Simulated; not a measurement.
## Sr2Ta2O7 (Cmcm): spin-orbit coupling beyond the local functionals

How far does spin-orbit coupling move the gap of Sr2Ta2O7 (Cmcm)?

Method: density functionals with and without spin-orbit coupling, plane waves, PAW.

## (1) The structure

The structure is orthorhombic, space group Cmcm (No. 63). Conventional cell: a = 3.961 Å, b = 27.373 Å, c = 5.711 Å, α = 90.00°, β = 90.00°, γ = 90.00°. Nearest to Sr lie 6 O at 2.49 to 2.58 Å. Nearest to Sr lie 12 O at 2.62 to 2.86 Å. Ta has 6 O at 1.87 to 2.15 Å nearest. Nearest to Ta lie 6 O at 1.91 to 2.07 Å. Nearest to O lie 2 Ta at 2.07 Å and 4 Sr at 2.84 Å. O has 2 Ta at 1.99 Å and 3 Sr at 2.73 to 2.86 Å nearest. Farther neighbours and most contacts between anions are not listed.

The cell and positions are those that the Materials Project relaxed with its own functionals (PBE, PBE+U or r2SCAN), kept fixed. Spin-orbit coupling is left out unless a step names it. The default PAW set here is soft_2. Its files were made with PBE.

## (2) HSE06, 4×4×2 mesh

This step: DFT, HSE06, plane waves, PAW.

input.yaml

```yaml
crystal:
  lattice:
    - [1.98040119, -13.6865885, 0.0]
    - [1.98040119, 13.6865885, 0.0]
    - [0.0, 0.0, 5.7114251]
  atoms:
    - { symbol: Sr, position: [0.28630084, 0.71369916, 0.75] }
    - { symbol: Sr, position: [0.71369916, 0.28630084, 0.25] }
    - { symbol: Sr, position: [0.44684556, 0.55315444, 0.25] }
    - { symbol: Sr, position: [0.55315444, 0.44684556, 0.75] }
    - { symbol: Ta, position: [0.84052799, 0.15947201, 0.25] }
    - { symbol: Ta, position: [0.15947201, 0.84052799, 0.75] }
    - { symbol: Ta, position: [0.94508996, 0.05491004, 0.75] }
    - { symbol: Ta, position: [0.05491004, 0.94508996, 0.25] }
    - { symbol: O, position: [0.0, 0.0, 0.0] }
    - { symbol: O, position: [0.0, 0.0, 0.5] }
    - { symbol: O, position: [0.54672489, 0.45327511, 0.25] }
    - { symbol: O, position: [0.45327511, 0.54672489, 0.75] }
    - { symbol: O, position: [0.90089705, 0.09910295, 0.0081092] }
    - { symbol: O, position: [0.09910295, 0.90089705, 0.9918908] }
    - { symbol: O, position: [0.09910295, 0.90089705, 0.5081092] }
    - { symbol: O, position: [0.90089705, 0.09910295, 0.4918908] }
    - { symbol: O, position: [0.79384552, 0.20615448, 0.48829209] }
    - { symbol: O, position: [0.20615448, 0.79384552, 0.51170791] }
    - { symbol: O, position: [0.20615448, 0.79384552, 0.98829209] }
    - { symbol: O, position: [0.79384552, 0.20615448, 0.01170791] }
    - { symbol: O, position: [0.35098329, 0.64901671, 0.25] }
    - { symbol: O, position: [0.64901671, 0.35098329, 0.75] }
kpoints:
  mp_grid: { grid: [4, 4, 2] }
  band_path:
    path:
      - [0.0, 0.0, 0.0]
      - [-0.5, 0.5, 0.0]
      - [-0.25523427, 0.74476573, 0.0]
      - [0.25523427, 0.25523427, 0.0]
      - [0.0, 0.0, 0.5]
      - [0.25523427, 0.25523427, 0.5]
      - [-0.25523427, 0.74476573, 0.5]
      - [-0.5, 0.5, 0.5]
    npoints: 1
hamiltonian:
  xc: hse06
scf:
  occupations: { method: fixed }
  n_extra_bands: 11
output:
  eigenvalues: true
```

On the command line:

```bash
> dft run input.yaml --threads 24 --pin off --max-ram 82944MiB --backend cuda --events-out ev --progress --plain --runs-dir out --devices 1 --max-vram 78GiB
```

Numbers of over 12 decimals in the logs are rounded to 6 here.

The program printed:

```text
basis.fft_grid_basis auto: the FFT boxes are laid along the combinations [[1, 1, 0], [0, 1, 0], [0, 0, 1]] of the cell's own vectors, 3.961, 13.829 and 5.711 Å long. The dense box has 27×96×40 points. Along the cell's own vectors, as sized, it would have 96×96×40, 3.56 times as many. Of the 8 symmetry operations that the crystal satisfies within crystal.symmetry.tolerance (time reversal apart; of a slab, those that k [...]
scf.n_extra_bands = 11 over 88 filled bands (N_el = 176.0): the run solves 99 bands
GPUs: using 1 of 1 available (devices: 1).
Engine: dft, aarch64-unknown-linux-gnu
Pseudopotentials: kind: paw
Pseudopotential: Sr, paw, valence charge 10, recommended cutoff 420 eV (normal), Sr.paw
Pseudopotential: Ta, paw, valence charge 13, recommended cutoff 420 eV (normal), Ta.paw
Pseudopotential: O, paw, valence charge 6, recommended cutoff 420 eV (normal), O.paw
Functional definition: HSE06
  parameter a = 0.25
  parameter omega = 0.11/bohr
  exchange = pbe_x - a*pbe_x_sr(omega) + a*exact_x_sr(omega)
  correlation = pbe_c
davidson cushion auto → on  (no smearing: the cushion is to keep the highest requested band from converging to the state above it; pin scf.eigensolver.cushion to override)
[...]
Crystal: 22 atoms, lattice volume = 309.616 Å³
Basis set: ecut = 420 eV, 6073 PW (Γ), FFT grids on a1+a2, a2, a3
Bands: 99, of which v1, the nominal top of the filled ones, is band 88 counted from 1 (87 counted from 0)
Symmetry: 8 space group operations
Space group: Cmcm (ITA 63), of the structure as read, at distance tolerance 6.8e-5 Å
k-points: 14 of 32
Non-local potential: Sr, projectors of the file, l = 0: 3, l = 1: 2, l = 2: 2
Non-local potential: Ta, projectors of the file, l = 0: 3, l = 1: 2, l = 2: 2, l = 3: 1
Non-local potential: O, projectors of the file, l = 0: 2, l = 1: 2, l = 2: 1
PAW form: soft (Blöchl's): semilocal exchange-correlation on the pseudo side does not see the compensation charge
PAW frozen core: Sr, regenerated for the run's functional, and the local potential with it (the file was generated under x = pbe(κ = 0.804, μ = 0.219515), c = pbe(β = 0.066725))
PAW frozen core: Ta, regenerated for the run's functional, and the local potential with it (the file was generated under x = pbe(κ = 0.804, μ = 0.219515), c = pbe(β = 0.066725))
PAW frozen core: O, regenerated for the run's functional, and the local potential with it (the file was generated under x = pbe(κ = 0.804, μ = 0.219515), c = pbe(β = 0.066725))
PAW one-centre angular grid: Sr, 110 points (default); XC on 64 Gauss nodes
PAW one-centre angular grid: Ta, 590 points (default); XC on 64 Gauss nodes
PAW one-centre angular grid: O, 110 points (default); XC on 96 Gauss nodes
[...]
preconditioner: auto → none  [insulator: Δε(μ)=3.079 eV  Ē_g=12.269 eV  n_scr=78 (ndim 8)  ℏωp=24.6 eV  f_vac=0.075]
SCF iter   2: F=—  HF=-61882.531172 eV  |F-HF|=—  |Δ(HF+E_count)|=   3.66e-3  Δρ=3.06e-3  dr2=3.08e-2  ethr=2.70e-5  ⟨swp⟩=5.7  Hψ=4823  notcnv=0
[...]
SCF iter   5: F=-61882.524973 eV  HF=-61882.524923 eV  |F-HF|=4.97e-5  |Δ(HF+E_count)|=   2.60e-4  Δρ=1.82e-4  dr2=4.55e-5  ethr=7.52e-7  ⟨swp⟩=3.9  Hψ=3507  notcnv=0
[...]
hybrid outer 1: dexx = +8.897e-2 eV, tail = 1.17e-4 eV
[...]
SCF 3 converged in 5 iterations: F = -61892.850920 eV  dr2 = 1.48e-8
hybrid outer 2: dexx = +2.642e-6 eV, tail = 6.29e-8 eV, Δε = 3.84e-3 eV (about 9.66e-5 eV left of the loop's levels)
[...]
Harris-Foulkes:  -61892.850920 eV  (|F-HF|=7.92e-9)
Internal energy: -61892.850920 eV  (E = F + TS)
E sigma→0 (E₀):  -61892.850920 eV
Fermi energy:    7.281749 eV
--- Per-component energies (eV) ---
  E_band       = -1484.646251
  E_kinetic    = 4903.868872
  E_local      = -12053.704334  (includes V_loc(G=0)·N_el)
  E_nonlocal   = 1526.607349
  E_hartree    = 4195.008291
  E_xc         = -2082.618368
  E_vxc        = -2217.600083  (∫ρ·V_xc dr)
  E_exx        = -511.275130  (= α·E_x^exact, valence–valence)
  E_paw        = -46600.470033  (= ΣΔE_a)
  E_vpaw       = -1011.316225  (= ΣTr[D̂ρ^β])
  E_aug_tail   = 0.034688  (compensation charges beyond the density's cutoff)
  E_ewald      = -11255.029013
  E_core_change = -15.273242  (= ΣΔE_core)
  E_smearing   = -0.000000  (= −TS)
  E_closure    = -0.000000  (closes the sum)
  Σ components = -61892.850920   (vs F -61892.850920, Δ=0.00e0)
--- Band table (eV; the first three rows and the last of 14) ---
  k-point 0: bands = ["-63.2694", "-63.2692", "-62.8349", "-62.8349", "-28.5099", "-28.4811", "-28.4616", "-28.4458", "-28.4418", "-28.4301", "-28.1045", "-28.1006", "-28.0756", "-28.0752", "-27.9765", "-27.9764", "-27.2136", "-27.1985", "-26.6148", "-26.5780", "-12.1123", "-11.9532", "-11.5943", "-11.5280", "-11.1268", "-11.0108", "-10.8738", "-10.7913", "-10.7119", "-10.5482", "-10.3936", "-10.3278", "-10.2116", "- [...]
  k-point 1: bands = ["-63.2693", "-63.2693", "-62.8349", "-62.8349", "-28.5089", "-28.5089", "-28.4439", "-28.4439", "-28.4398", "-28.4398", "-28.1011", "-28.1011", "-28.0768", "-28.0768", "-27.9764", "-27.9764", "-27.1977", "-27.1977", "-26.5951", "-26.5951", "-12.1422", "-12.1422", "-11.5792", "-11.5792", "-11.1199", "-11.1199", "-10.8271", "-10.8271", "-10.6256", "-10.6256", "-10.2367", "-10.2367", "-10.0888", "- [...]
  k-point 2: bands = ["-63.2691", "-63.2688", "-62.8345", "-62.8345", "-28.5098", "-28.5061", "-28.5029", "-28.4775", "-28.4574", "-28.4262", "-28.0996", "-28.0971", "-28.0721", "-28.0718", "-28.0356", "-28.0355", "-27.2008", "-27.1897", "-26.5976", "-26.5715", "-11.8271", "-11.5062", "-11.3040", "-11.1976", "-10.9544", "-10.8727", "-10.7556", "-10.6460", "-10.6165", "-10.5533", "-10.5409", "-10.2636", "-10.1925", "- [...]
  k-point 13: bands = ["-63.2693", "-63.2693", "-62.8349", "-62.8349", "-28.5089", "-28.5089", "-28.4439", "-28.4439", "-28.4398", "-28.4398", "-28.1011", "-28.1011", "-28.0767", "-28.0767", "-27.9764", "-27.9764", "-27.1977", "-27.1977", "-26.5951", "-26.5951", "-12.1415", "-12.1415", "-11.5800", "-11.5800", "-11.1255", "-11.1255", "-10.8514", "-10.8514", "-10.5192", "-10.5192", "-10.3636", "-10.3636", "-10.0384", " [...]
```

It took 24 s on 1 × NVIDIA GB200 (shared by 2 runs) with 24 threads of Arm Neoverse V2, shared host; peak memory 3 GiB.

Numbers from this step:

```
gap                     : 4.426 eV
valence top at          : Γ
conduction bottom at    : Γ
least direct gap        : 4.426 eV
exact-exchange fraction : 0.25
```

The gap is direct, at Γ.

## (3) HSE06+SOC, 4×4×2 mesh

The many-body steps leave out spin-orbit coupling, so its effect is taken from a two-component run, with twice the bands.

This step: DFT, HSE06 with spin-orbit coupling, plane waves, PAW.

input.yaml: that of step 2 with these lines changed.

```diff
@@ -45,3 +45,6 @@
   occupations: { method: fixed }
-  n_extra_bands: 11
+  n_extra_bands: 22
+magnetization:
+  noncollinear: true
+  spin_orbit: true
 output:
```

The program printed:

```text
[...]
GPUs: using 1 of 1 available (devices: 1).
[...]
non-collinear run that drives no moment, with spin-orbit: no starting moment large enough to seed its density (crystal.atoms[].spin), no starting occupations that ask for one, no magnetisation constraint and no magnetic field, so the semilocal B_xc is pinned to zero
[...]
Crystal: 22 atoms, lattice volume = 309.616 Å³
Basis set: ecut = 420 eV, 6073 PW (Γ), FFT grids on a1+a2, a2, a3
Bands: 198, of which v1, the nominal top of the filled ones, is band 176 counted from 1 (175 counted from 0)
Symmetry: 8 space group operations + 8 with time reversal
[...]
k-points: 14 of 32
Projection manifold: j_resolved (fully-relativistic pseudo-atomic orbitals)
[...]
hybrid outer 1: dexx = +8.920e-2 eV, tail = 1.11e-4 eV
[...]
SCF 3 converged in 5 iterations: F = -61909.319803 eV  dr2 = 1.47e-8
[...]
```

Elapsed: 63 s, on 1 × NVIDIA GB200 (shared by 2 runs) with 24 threads; peak memory 7.5 GiB; 12 min of CPU time.

This step gave:

* gap: 4.392 eV
* valence top at: Γ
* conduction bottom at: Γ
* least direct gap: 4.392 eV
* exact-exchange fraction: 0.25

The gap stands −0.03 eV against HSE06.

## (4) Together

Times are wall times on 1 × NVIDIA GB200 (shared by 2 runs) with 24 threads of Arm Neoverse V2, shared host, good to a factor of about two.

```csv
level,gap (eV),with coupling (eV),change (eV),time,with coupling
HSE06,4.43,4.39,−0.03,24 s,63 s
```

## (5) Summary of results

```yaml
hse06: 4.43 eV
hse06_soc: 4.39 eV
```

In words: Spin-orbit coupling changes the gap by −0.03 eV and the least direct gap by −0.03 eV.

[Paths, hosts, dates, memory and timing lines, banners, echoed tables and standing remarks are left out of the program output.]

[Logs are printed without paths, hosts, clocks, repeated set-up lines and the standing remarks that a program may print on its own settings, such as how far it seeks lower states.]

[Runs of the session that timed out or met a known fault of the program may be left out.]

[Cells called generated may have been cut or substituted from an entry of the Crystallography Open Database or the Materials Project.]

[Hosts, paths, dates, database ids (printed as entryN), source tags and the programs' standing remarks are cut or masked in the printed files.]
